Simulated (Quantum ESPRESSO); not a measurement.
Entries from a set of simulations; values are calculated unless marked as measured.

SrMn2P2: where do free moments turn?. The structure is trigonal, space group P-3m1 (No. 164). The conventional cell has a = 3.852 Å, b = 3.852 Å, c = 7.126 Å, α = 90.00°, β = 90.00°, γ = 120.00°. Sr has 6 P at 3.06 Å nearest. Nearest to Mn lie 4 P at 2.27 to 2.32 Å. Nearest to P lie 4 Mn at 2.27 to 2.32 Å and 3 Sr at 3.06 Å. Farther neighbours are not listed. The calculation used LDA; plane waves with GBRV 1.5 LDA potentials, no spin-orbit coupling (and 1 further level or step) in Quantum ESPRESSO 7.5, with GBRV 1.5 LDA, cutoff 462.59 eV, 5×5×3 k-mesh, 68 bands, fermi-dirac occupations, smearing width 0.1 eV, SCF threshold 5.00e-8, starting moments 0 3.5 3.5 0 0 μB in one of its runs. The lowest start is two sublattices 120 degrees apart and collinear alternating, the its final state is antiferromagnetic and the its moments are 2.17 μB. The its net moment is 0 μB a cell. It took 5 runs, 17 min in all on 4 MPI ranks of Arm Neoverse V1, shared host (the runs of this entry). The best non-collinear state lies 16 meV a seeded atom over the best collinear one. The mesh is coarse, so differences of some ten meV can be noise where moments are itinerant. Without spin–orbit coupling only the angles between moments matter. The cell holds only so many moments, so longer spirals cannot form in it.

```
CELL_PARAMETERS angstrom
3.85173 0.00000 0.00000
-1.92586 3.33569 0.00000
0.00000 0.00000 7.12575
ATOMIC_POSITIONS crystal
Sr 0.00000 0.00000 0.00000
Mn 0.66667 0.33333 0.38777
Mn 0.33333 0.66667 0.61223
P 0.66667 0.33333 0.70594
P 0.33333 0.66667 0.29406
```

[Logs and program files are shortened in this print: banners, set-up blocks, solver, clock and traceback lines can be left out without a mark of their own.]

[Logs are printed without paths, hosts, clocks, repeated set-up lines and the standing remarks that a program may print on its own settings, such as how far it seeks lower states.]

[Hosts, paths, dates, database ids (printed as entryN), source tags and the programs' standing remarks are cut or masked in the printed files.]

[Where a cell is said to come from a database of computed structures, the database is the Materials Project.]
